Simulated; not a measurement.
# The substitutional impurity Na_B in BP (F-43m) at charge +1

Aim: the structure, spin and electronic states of Na_B in BP (F-43m) with charge +1. The model is a cell of 54 host atoms with 1 B taken out and 1 Na put in.

Calculated with an electronic-structure code; plane-wave PAW DFT, r2SCAN; relaxation and single points of a defect supercell at fixed charge in a uniform background.

### Step 1. Set-up

The cell holds 54 atoms: 26 B, 27 P and 1 Na. Its edges and angles: a = 9.623 Å, b = 9.623 Å, c = 9.623 Å, α = 60.0°, β = 60.0°, γ = 60.0°. It derives from BP (space group F-43m). Nearest the centre at fractional (0.667, 0.333, 0.667): Na47 at 0.00 Å, P22 at 1.96 Å, P40 at 1.96 Å, P24 at 1.96 Å, P28 at 1.96 Å, B41 at 3.21 Å, B35 at 3.21 Å, B29 at 3.21 Å. The cell carries charge +1.

Structure file:

```xyz
54
Lattice="0.0000 6.8046 6.8046 6.8046 0.0000 6.8046 6.8046 6.8046 0.0000" Properties=species:S:1:pos:R:3 pbc="T T T"
B     0.0000    0.0000    0.0000
P     3.4023    3.4023    3.4023
B     2.2682    2.2682    0.0000
P     5.6705    5.6705    3.4023
B     4.5364    4.5364    0.0000
P     7.9386    7.9386    3.4023
B     2.2682    0.0000    2.2682
P     5.6705    3.4023    5.6705
B     4.5364    2.2682    2.2682
P     7.9386    5.6705    5.6705
B     6.8046    4.5364    2.2682
P    10.2068    7.9386    5.6705
B     4.5364    0.0000    4.5364
P     7.9386    3.4023    7.9386
B     6.8046    2.2682    4.5364
P    10.2068    5.6705    7.9386
B     9.0727    4.5364    4.5364
P    12.4750    7.9386    7.9386
B     0.0000    2.2682    2.2682
P     3.4023    5.6705    5.6705
B     2.2682    4.5364    2.2682
P     5.6705    7.9386    5.6705
B     4.5364    6.8046    2.2682
P     7.9386   10.2068    5.6705
B     2.2682    2.2682    4.5364
P     5.6705    5.6705    7.9386
B     4.5364    4.5364    4.5364
P     7.9386    7.9386    7.9386
B     6.8046    6.8046    4.5364
P    10.2068   10.2068    7.9386
B     4.5364    2.2682    6.8046
P     7.9386    5.6705   10.2068
B     6.8046    4.5364    6.8046
P    10.2068    7.9386   10.2068
B     9.0727    6.8046    6.8046
P    12.4750   10.2068   10.2068
B     0.0000    4.5364    4.5364
P     3.4023    7.9386    7.9386
B     2.2682    6.8046    4.5364
P     5.6705   10.2068    7.9386
B     4.5364    9.0727    4.5364
P     7.9386   12.4750    7.9386
B     2.2682    4.5364    6.8046
P     5.6705    7.9386   10.2068
B     4.5364    6.8046    6.8046
P     7.9386   10.2068   10.2068
Na    6.8046    9.0727    6.8046
P    10.2068   12.4750   10.2068
B     4.5364    4.5364    9.0727
P     7.9386    7.9386   12.4750
B     6.8046    6.8046    9.0727
P    10.2068   10.2068   12.4750
B     9.0727    9.0727    9.0727
P    12.4750   12.4750   12.4750
```

The host's dielectric constants go in as inputs: 9.31 for the electrons alone, 9.42 with the ions, computed on the host (DFPT, PBEsol, on the r2SCAN cell), and a cell off the functional's own equilibrium shifts the ionic part.

The cell's shortest repeat is 9.6 Å.

The run is spin-polarised, with the moment locked to 1 μB.

### Step 2. Relaxing the atoms, r2SCAN

Random displacements of about 0.05 Å break the site symmetry at the start, so that the relaxation can reach a distorted minimum if there is one. Forces are taken on a 2×2×2 shifted mesh. The cell holds 1 electron fewer than the neutral one, with a uniform background that keeps it neutral on the whole. The electron count is odd, so at least one spin is unpaired; this run locks the moment at 1 μB.

The input, qp1_M1.relax/input.yaml:

```yaml
crystal:
  lattice:
    - [0.0, 2.26818541, 2.26818541]
    - [2.26818541, 0.0, 2.26818541]
    - [2.26818541, 2.26818541, 0.0]
  atoms:
    - { symbol: B, position: [0.0, 0.0, 0.0] }
    - { symbol: P, position: [0.75, 0.75, 0.75] }
  supercell: [3, 3, 3]
  defects: [{ substitution: { at: 46, symbol: Na } }]
total_charge: 1
basis:
  ecutwfc: 500
  xc_grid: 2
hamiltonian:
  xc: r2scan
  pseudopotentials: { kind: paw, paw: { folder: soft_1 } }
kpoints:
  mp_grid: { grid: [2, 2, 2], shift: [0.5, 0.5, 0.5] }
magnetization:
  spin_polarized: true
  initial_magnetization: 1
  spin_locking: { lock_magnetization: hard }
scf:
  occupations: { method: fixed }
  max_iter: 60
output:
  forces: true
  charged_corrections: { epsilon: 9.31, static_epsilon: 9.42 }
relax:
  f_tol: 0.02
  max_steps: 80
  random_displacement: { amplitude: 0.05, seed: 8039 }
checkpoint:
  write: "../qp1_M1.relax.run"
  compress: false
  write_wavefunctions: true
  write_every: 100000
```

On the command line:

```console
> dft run input.yaml --threads 4 --pin off --max-ram 7536MiB --backend cpu --events-out ev --progress --plain --runs-dir out
```

Numbers of over 12 decimals in the logs are rounded to 6 here.

Log:

```text
[... repeated set-up lines and file paths are left out, and long positions are rounded to six places ...]
Warning: This run holds its total moment fixed (magnetization.spin_locking.lock_magnetization: hard) and mixes its density by anderson or broyden (scf.mixing.algorithm, typed or taken by auto). [...]
Engine: dft, x86_64-unknown-linux-gnu
Pseudopotentials: kind: paw
Pseudopotential: B, paw, valence charge 3, recommended cutoff 500 eV (meta_gga), soft_1/B.paw
Pseudopotential: P, paw, valence charge 5, recommended cutoff 500 eV (meta_gga), soft_1/P.paw
Pseudopotential: Na, paw, valence charge 9, recommended cutoff 500 eV (meta_gga), soft_1/Na.paw
Functional definition: r2SCAN
  parameter k0 = 0.174
  parameter k1 = 0.065
  parameter a1 = 4.9479
  exchange = r2scan_x(k0 = k0, k1 = k1, a1 = a1)
  correlation = r2scan_c
Crystal: 54 atoms, lattice volume = 630.129 Å³
Basis set: ecut = 500 eV, 16049 PW (Γ), exchange–correlation on 144×144×144 points (8 copies of the dense FFT grid, shifted against one another)
Bands: 165, of which v1, the nominal top of the filled ones, is band 111 counted from 1 (110 counted from 0)
Symmetry: 1 space group operations
k-points: 4 of 8 (time reversal used)
Non-local potential: B, projectors of the file, l = 0: 2, l = 1: 2, l = 2: 1
Non-local potential: P, projectors of the file, l = 0: 2, l = 1: 2, l = 2: 1
Non-local potential: Na, projectors of the file, l = 0: 3, l = 1: 2, l = 2: 1
PAW form: soft (Blöchl's): semilocal exchange-correlation on the pseudo side does not see the compensation charge
PAW frozen core: B, regenerated for the run's functional (the file was generated under x = pbe(κ = 0.804, μ = 0.219515), c = pbe(β = 0.066725))
PAW frozen core: P, regenerated for the run's functional (the file was generated under x = pbe(κ = 0.804, μ = 0.219515), c = pbe(β = 0.066725))
PAW frozen core: Na, regenerated for the run's functional (the file was generated under x = pbe(κ = 0.804, μ = 0.219515), c = pbe(β = 0.066725))
PAW one-centre angular grid: B, 302 points (default); XC on 223 of its mesh's 2233 points in the sphere
PAW one-centre angular grid: P, 302 points (default); XC on 160 Gauss nodes
PAW one-centre angular grid: Na, 302 points (default); XC on 317 of its mesh's 2451 points in the sphere
Initial density: superposition of atomic densities (chi_scale 0.1, normalization cell, long waves kept (reshape's long-wave potential 0.12 eV rms))
Starting moments: Σ|m| = 1 μB on 54 of 54 sites
Initial wavefunctions: pseudopotential atomic-orbital guess
Functional: x = r2scan, c = r2scan; τ floored in thin density (d = 2e-4 eV/Å³)
SCF iter   1: F=—  HF=-26087.602952 eV  |F-HF|=—  |Δ(HF+E_count)|=         —  Δρ=4.23e-2 (↑4.23e-2 ↓4.15e-2)  dr2=5.40e1  dr2_τ=1.29e0  dr2_m=9.31e-3  M=1.000 μB ∫|m|=1.000 μB  β_m=1.20  ethr=3.10e-3  ⟨swp⟩=6.0  Hψ=4826  notcnv=0  defer=414
preconditioner: auto → Resta (q_TF=auto, 2.291 Å⁻¹)  ε∞=4.5  [insulator: Δε(μ)=0.090 eV  Ē_g=11.590 eV  n_scr=136 (ndim 8)  ℏωp=21.6 eV  f_vac=0.000  ε∞_Penn≈4.5]
spin=Collinear: Resta preconditioning applied to the charge; magnetization (m = ρ↑ − ρ↓) channel mixes plain (no charge-response kernel on spin).
SCF iter   2: F=—  HF=-26080.670071 eV  |F-HF|=—  |Δ(HF+E_count)|=    6.93e0  Δρ=2.90e-2 (↑2.90e-2 ↓2.89e-2)  dr2=2.26e1  dr2_τ=4.75e-2  dr2_m=6.05e-3  M=1.000 μB ∫|m|=1.066 μB  β_m=1.20  ethr=3.10e-3  ⟨swp⟩=3.0  Hψ=2289  notcnv=0  defer=412  κ⁻¹=1.0e0(r=1)
SCF iter   3: F=—  HF=-26077.463943 eV  |F-HF|=—  |Δ(HF+E_count)|=    3.21e0  Δρ=1.17e-2 (↑1.15e-2 ↓1.17e-2)  dr2=3.20e0  dr2_τ=1.12e-2  dr2_m=1.81e-3  M=1.000 μB ∫|m|=1.150 μB  β_m=1.20  ethr=3.10e-3  ⟨swp⟩=3.4  Hψ=1870  notcnv=0  defer=419  κ⁻¹=5.5e-2(r=2)
SCF iter   4: F=—  HF=-26077.280546 eV  |F-HF|=—  |Δ(HF+E_count)|=   1.83e-1  Δρ=5.32e-3 (↑5.32e-3 ↓5.28e-3)  dr2=7.29e-1  dr2_τ=2.44e-3  dr2_m=3.87e-4  M=1.000 μB ∫|m|=1.123 μB  β_m=1.20  ethr=1.45e-3  ⟨swp⟩=2.8  Hψ=1874  notcnv=0  defer=420  κ⁻¹=1.5e-2(r=3)
SCF iter   5: F=—  HF=-26077.264532 eV  |F-HF|=—  |Δ(HF+E_count)|=   1.60e-2  Δρ=1.87e-3 (↑1.87e-3 ↓1.87e-3)  dr2=1.05e-1  dr2_τ=2.93e-4  dr2_m=1.11e-4  M=1.000 μB ∫|m|=1.090 μB  β_m=1.20  ethr=3.30e-4  ⟨swp⟩=3.5  Hψ=1874  notcnv=0  defer=420  κ⁻¹=1.3e-3(r=4)
SCF iter   6: F=—  HF=-26077.270566 eV  |F-HF|=—  |Δ(HF+E_count)|=   6.03e-3  Δρ=7.04e-4 (↑7.04e-4 ↓6.51e-4)  dr2=6.64e-3  dr2_τ=1.18e-4  dr2_m=1.39e-4  M=1.000 μB ∫|m|=1.106 μB  β_m=1.20  ethr=4.75e-5  ⟨swp⟩=3.4  Hψ=1863  notcnv=0  defer=420  κ⁻¹=1.4e-4(r=5)
SCF iter   7: F=—  HF=-26077.273003 eV  |F-HF|=—  |Δ(HF+E_count)|=   2.44e-3  Δρ=4.25e-4 (↑4.25e-4 ↓4.20e-4)  dr2=2.09e-3  dr2_τ=6.88e-5  dr2_m=1.44e-5  M=1.000 μB ∫|m|=1.101 μB  β_m=1.20  ethr=3.01e-6  ⟨swp⟩=3.0  Hψ=2204  notcnv=0  defer=420  κ⁻¹=3.1e-5(r=6)
SCF iter   8: F=—  HF=-26077.274290 eV  |F-HF|=—  |Δ(HF+E_count)|=   1.29e-3  Δρ=1.60e-4 (↑1.38e-4 ↓1.60e-4)  dr2=2.86e-4  dr2_τ=7.21e-6  dr2_m=8.71e-6  M=1.000 μB ∫|m|=1.097 μB  β_m=1.20  ethr=9.48e-7  ⟨swp⟩=2.8  Hψ=1833  notcnv=0  defer=420  κ⁻¹=7.8e-6(r=7)
SCF iter   9: F=—  HF=-26077.274469 eV  |F-HF|=—  |Δ(HF+E_count)|=   1.78e-4  Δρ=4.06e-5 (↑4.06e-5 ↓3.99e-5)  dr2=3.23e-5  dr2_τ=2.11e-7  dr2_m=7.56e-7  M=1.000 μB ∫|m|=1.099 μB  β_m=1.20  ethr=1.30e-7  ⟨swp⟩=2.5  Hψ=1829  notcnv=0  defer=420  κ⁻¹=1.7e-6(r=8)
SCF iter  10: F=—  HF=-26077.274476 eV  |F-HF|=—  |Δ(HF+E_count)|=   7.32e-6  Δρ=1.43e-5 (↑1.43e-5 ↓1.36e-5)  dr2=3.83e-6  dr2_τ=1.24e-7  dr2_m=1.12e-7  M=1.000 μB ∫|m|=1.100 μB  β_m=1.20  ethr=4.52e-9  ⟨swp⟩=5.0  Hψ=3857  notcnv=0  κ⁻¹=3.5e-7(r=8)
SCF iter  11: F=-26077.274474 eV  HF=-26077.274475 eV  |F-HF|=7.54e-7  |Δ(HF+E_count)|=   1.43e-6  Δρ=6.12e-6 (↑5.87e-6 ↓6.12e-6)  dr2=5.92e-7  dr2_τ=5.07e-8  dr2_m=8.34e-9  M=1.000 μB ∫|m|=1.100 μB  ethr=1.73e-9  ⟨swp⟩=4.0  Hψ=3170  notcnv=0
SCF 1 converged in 11 iterations: F = -26077.274474 eV  dr2 = 5.92e-7
  greatest PAW one-centre occupation: 1.005 electrons in one spin orbital (limit 2), on the Na atom at site 46 (counted from 0), in its partial waves of l = 1
relax step   1: F+E_penalty+E_count = -26077.27447386 eV  Δ(F+E_penalty+E_count) = +0.000e0 eV  max|allowed force component| = 7.183e0 eV/Å  Δτ_max = 0.0000 Å  (11 SCF iters, dr2 threshold 1.00e-5 eV, accepted)
[... the SCF cycles and remarks between the steps are left out from here to the last step ...]
relax step   2: F+E_penalty+E_count = -26083.33535416 eV  Δ(F+E_penalty+E_count) = -6.061e0 eV  max|allowed force component| = 3.439e0 eV/Å  Δτ_max = 0.1949 Å  (7 SCF iters, dr2 threshold 1.00e-4 eV, accepted)
[...]
SCF iter   4: F=—  HF=-26085.758152 eV  |F-HF|=—  |Δ(HF+E_count)|=   2.01e-4  Δρ=2.71e-5 (↑2.71e-5 ↓2.67e-5)  dr2=1.27e-5  dr2_τ=2.68e-8  dr2_m=7.52e-8  M=1.000 μB ∫|m|=1.104 μB  β_m=1.20  ethr=3.49e-8  ⟨swp⟩=2.2  Hψ=1834  notcnv=0  defer=417  κ⁻¹=1.4e-2(r=3)
SCF iter   5: F=—  HF=-26085.758154 eV  |F-HF|=—  |Δ(HF+E_count)|=   2.02e-6  Δρ=9.53e-6 (↑9.53e-6 ↓8.29e-6)  dr2=1.62e-6  dr2_τ=3.19e-9  dr2_m=2.06e-8  M=1.000 μB ∫|m|=1.105 μB  β_m=1.20  ethr=5.74e-9  ⟨swp⟩=2.4  Hψ=1803  notcnv=0  defer=417  κ⁻¹=8.6e-4(r=4)
SCF iter   6: F=—  HF=-26085.758154 eV  |F-HF|=—  |Δ(HF+E_count)|=   3.60e-7  Δρ=4.05e-6 (↑3.83e-6 ↓4.05e-6)  dr2=3.34e-7  dr2_τ=2.29e-9  dr2_m=6.37e-9  M=1.000 μB ∫|m|=1.105 μB  β_m=1.20  ethr=7.34e-10  ⟨swp⟩=2.5  Hψ=1821  notcnv=0  defer=417  κ⁻¹=3.2e-4(r=5)
SCF iter   7: F=—  HF=-26085.758154 eV  |F-HF|=—  |Δ(HF+E_count)|=   5.40e-8  Δρ=1.84e-6 (↑1.69e-6 ↓1.84e-6)  dr2=5.71e-8  dr2_τ=4.17e-10  dr2_m=5.19e-10  M=1.000 μB ∫|m|=1.105 μB  β_m=1.20  ethr=4.52e-11  ⟨swp⟩=5.0  Hψ=3721  notcnv=0  κ⁻¹=7.0e-5(r=6)
SCF iter   8: F=—  HF=-26085.758154 eV  |F-HF|=—  |Δ(HF+E_count)|=   1.93e-8  Δρ=7.23e-7 (↑7.23e-7 ↓6.79e-7)  dr2=1.08e-8  dr2_τ=7.98e-11  dr2_m=2.37e-10  M=1.000 μB ∫|m|=1.105 μB  β_m=1.20  ethr=2.58e-11  ⟨swp⟩=4.0  Hψ=3163  notcnv=0  κ⁻¹=1.9e-5(r=7)
SCF iter   9: F=-26085.758154 eV  HF=-26085.758154 eV  |F-HF|=5.71e-10  |Δ(HF+E_count)|=   3.86e-9  Δρ=3.15e-7 (↑3.15e-7 ↓2.76e-7)  dr2=1.88e-9  dr2_τ=1.13e-11  dr2_m=5.33e-11  M=1.000 μB ∫|m|=1.105 μB  ethr=4.87e-12  ⟨swp⟩=3.0  Hψ=2480  notcnv=0
SCF 12 converged in 9 iterations: F = -26085.758154 eV  dr2 = 1.88e-9
relax step  12: F+E_penalty+E_count = -26085.75815420 eV  Δ(F+E_penalty+E_count) = -3.708e-4 eV  max|allowed force component| = 5.400e-3 eV/Å  Δτ_max = 0.0039 Å  (9 SCF iters, accepted)
NSCF: frozen V_eff on 4 k-points
the band table was solved once a step of the walk had ended and its energy, with any forces and stress, was formed, with the checks that follow a solve (7994 applications of the Hamiltonian). They found nothing against the state; [...]
iter 1 solved again at ethr=1.00e-12 eV; its pass at ethr=3.10e-3 eV (dr2=1.89e-9 eV) is discarded
SCF iter   1: F=—  HF=-26085.758154 eV  |F-HF|=—  |Δ(HF+E_count)|=         —  Δρ=3.14e-7 (↑3.14e-7 ↓2.77e-7)  dr2=1.88e-9  dr2_τ=1.14e-11  dr2_m=5.30e-11  M=1.000 μB ∫|m|=1.105 μB  β_m=1.20  ethr=1.00e-12  ⟨swp⟩=2.6  Hψ=4473  notcnv=0
SCF iter   2: F=-26085.758154 eV  HF=-26085.758154 eV  |F-HF|=4.04e-10  |Δ(HF+E_count)|=  5.13e-10  Δρ=2.21e-7 (↑2.21e-7 ↓2.11e-7)  dr2=1.04e-9  dr2_τ=4.76e-12  dr2_m=4.35e-12  M=1.000 μB ∫|m|=1.105 μB  ethr=1.00e-12  ⟨swp⟩=2.0  Hψ=2157  notcnv=0
SCF 13 converged in 2 iterations: F = -26085.758154 eV  dr2 = 1.04e-9
NSCF: frozen V_eff on 4 k-points
the band table was solved once a step of the walk had ended and its energy, with any forces and stress, was formed, with the checks that follow a solve (4933 applications of the Hamiltonian). They found nothing against the state; [...]
SCF converged after 2 iterations
Stability not checked: this state was not tested for a lower state beside it, because the mixer in use, unlike msr1, does not test its closes by its own steps (another_mixer; see scf.mixing.algorithm and scf.lower_state_search)
Magnetization: 1.0000 μB (111.0000 up, 110.0000 down)
Absolute magnetization: 1.1076 μB (∫|ρ↑−ρ↓|, with the PAW one-centre terms)
Spin contamination: 0.0109 ħ² per cell (⟨S²⟩ above its minimum at these occupations)
Per-site moments (μB) at R_I (Å): [(-6.436454005041755e-5, 0.806763), (0.011307, 0.808228), (-0.000134464, 0.808067), [... 51 left out ...]
Free energy (F): -26085.758154 eV
Harris-Foulkes:  -26085.758154 eV  (|F-HF|=4.04e-10)
Internal energy: -26085.758154 eV  (E = F + TS)
E sigma→0 (E₀):  -26085.758154 eV
Fermi energy:    9.829216 (↑ 9.829216, ↓ 9.525498) eV
--- Per-component energies (eV) ---
  E_band       = 333.624394
  E_kinetic    = 3322.174443
  E_local      = -3103.495883  (includes V_loc(G=0)·N_el)
  E_nonlocal   = 1323.987055
  E_hartree    = 993.292395
  E_xc         = -2737.482560
  E_vxc        = -2945.017565  (∫ρ·V_xc dr)
  E_paw        = -17650.831636  (= ΣΔE_a)
  E_vpaw       = -386.132268  (= ΣTr[D̂ρ^β])
  E_aug_tail   = -0.000033  (compensation charges beyond the density's cutoff)
  E_vtau       = 135.523891  (kinetic-family band-sum trace: ∫τ·v_τ [+ j·A + Jᵃ·Aᵃ] dr)
  E_ewald      = -8230.443431
  E_core_change = -2.958506  (= ΣΔE_core)
  E_smearing   = -0.000000  (= −TS)
  E_closure    = 0.000000  (closes the sum)
  E_deformation_potential = 16.394422  (in the stress; not in F)
  Σ components = -26085.758154   (vs F -26085.758154, Δ=0.00e0)
--- Forces (eV/Å), atoms counted from 1 ---
  atom   1  B      0.00066458    -0.00025555    -0.00045032
  atom   2  P     -0.00380841    -0.00066238    -0.00306211
  [... 19 atoms left out ...]
  atom  22  P      0.00351407     0.00012649     0.00126642
  [... 1 atom left out ...]
  atom  24  P     -0.00186975     0.00139052    -0.00023704
  atom  25  B      0.00330506     0.00186250    -0.00338110
  [... 2 atoms left out ...]
  atom  28  P      0.00235033    -0.00537482    -0.00250171
  atom  29  B     -0.00018162     0.00008326     0.00006977
  [... 5 atoms left out ...]
  atom  35  B     -0.00105210    -0.00070616     0.00172586
  [... 4 atoms left out ...]
  atom  40  P     -0.00010317    -0.00092032     0.00499189
  atom  41  B      0.00046898     0.00016212    -0.00044152
  [... 3 atoms left out ...]
  atom  45  B     -0.00026049    -0.00134700    -0.00114687
  [... 1 atom left out ...]
  atom  47  Na     0.00008847     0.00061777    -0.00251450
  [... 7 atoms left out ...]
  max |Σ_I F_I| component: 1.48e-3 eV/Å
--- Charged-cell corrections in eV (Makov–Payne, q = +1.000 e, ε = 9.420) ---
  F (periodic)     = -26085.758154  (uncorrected; the corrections below are reported, never added to it)
  E_corr1          = +0.257494  (monopole, q²α_M/2εL)
  F Makov-Payne    = -26085.500660  (F + E_corr1; no measured alignment; for a localised charge, not one spread in a band: unchecked)
  no potential alignment in this run, which stands beside a crystal: run the host's input off dft write-host-input, and read the two finished runs by dft place-levels (neither reads a slab, a wire or a sheet, whose cell leaves a vacuum)
--- Band table (eV; the first three rows and the last of 8) ---
  k-point 0 ↑: bands = ["-44.7574", "-15.3107", "-15.3083", "-15.1688", [... 157 left out ...] "15.5248", "15.7605", "15.9084", "15.9158"]
  k-point 1 ↑: bands = ["-44.7573", "-15.3107", "-15.3083", "-15.1688", [... 157 left out ...] "15.6119", "15.7000", "15.8114", "15.8295"]
  [... further k-points left out ...]
--- Relaxed structure (12 steps of the walk, 11 accepted, 0 SCFs on fresh bases) ---
  F+E_penalty+E_count = -26085.75815420 eV   max|allowed force component| = 5.400e-3 eV/Å
  atoms:
    - { symbol: B, position: [-0.000588, -0.001782, -0.000691] }
    - { symbol: P, position: [0.249285, 0.250653, 0.249528] }
    [... 19 atoms left out ...]
    - { symbol: P, position: [0.584727, 0.251590, 0.584665] }
    [... 1 atom left out ...]
    - { symbol: P, position: [0.557978, 0.223303, 0.979576] }
    - { symbol: B, position: [0.325845, 0.334348, -2.576252661684597e-5] }
    [... 2 atoms left out ...]
    - { symbol: P, position: [0.557880, 0.644805, 0.557147] }
    - { symbol: B, position: [0.337068, 0.333267, 0.666095] }
    [... 5 atoms left out ...]
    - { symbol: B, position: [0.325944, 0.666887, 0.667190] }
    [... 4 atoms left out ...]
    - { symbol: P, position: [0.979935, 0.223567, 0.557621] }
    - { symbol: B, position: [0.666246, 0.003686, 0.666193] }
    [... 3 atoms left out ...]
    - { symbol: B, position: [0.666192, 0.333291, 0.336951] }
    [... 1 atom left out ...]
    - { symbol: Na, position: [0.699193, 0.364455, 0.698931] }
    [... 7 atoms left out ...]
```

The job ended after 5.8 min (4 threads of Intel Xeon 6975P-C (Granite Rapids), shared host; peak memory 3.6 GiB; 22 min of CPU time).

Step by step:

| step | energy less that of the first step (eV) | largest force component (eV/Å) |
| --- | --- | --- |
| 1 | 0.0000 | 7.1831 |
| 2 | -6.0609 | 3.4390 |
| 3 | -8.2454 | 0.6732 |
| 4 | -8.3868 | 0.2351 |
| 5 | -8.4162 | 0.1457 |
| 6 | -8.4460 | 0.1912 |
| 7 | -8.4551 | 0.1728 |
| 8 | -8.4761 | 0.0911 |
| 9 | -8.4827 | 0.0480 |
| 10 | -8.4833 | 0.0413 |
| 11 | -8.4830 | 0.0617 |
| 12 | -8.4837 | 0.0054 |

Relaxation step 11 was tried and not accepted.

The atoms that moved most (Å, from the sites as typed, ahead of the random displacement, the mean shift of all atoms taken out):

| atom | dx | dy | dz | length |
| --- | --- | --- | --- | --- |
| Na47 | 0.430 | 0.441 | 0.431 | 0.751 |
| P40 | -0.357 | 0.255 | 0.248 | 0.504 |
| P24 | 0.245 | 0.255 | -0.357 | 0.502 |
| P28 | 0.238 | -0.352 | 0.243 | 0.489 |
| B37 | -0.061 | 0.008 | -0.049 | 0.079 |
| B5 | -0.049 | 0.008 | -0.060 | 0.078 |
| B51 | -0.055 | -0.047 | 0.005 | 0.073 |
| B9 | -0.047 | -0.054 | 0.007 | 0.072 |

The largest force component ends at 0.0054 eV/Å, within the tolerance of 0.02 eV/Å. The energy fell by 8.48 eV, counted from the randomly displaced start.

Neighbours of Na47 at the end:

```csv
atom,distance (Å)
P24,2.344
P40,2.344
P28,2.344
B11,2.661
B43,2.663
B53,2.669
P22,2.684
P42,3.100
P30,3.104
P46,3.104
```

(Part 1 of 2 ends here.)

[Logs are printed without paths, hosts, clocks, repeated set-up lines and the standing remarks that a program may print on its own settings, such as how far it seeks lower states.]

[Hosts, paths, dates, database ids (printed as entryN), source tags and the programs' standing remarks are cut or masked in the printed files.]

[A defect's name tells the site on which it was built; relaxed atoms can leave that site.]

[For some hosts the program warned that the k-mesh of the response run may be too coarse for force constants and the static dielectric constant; such warnings are not shown here.]
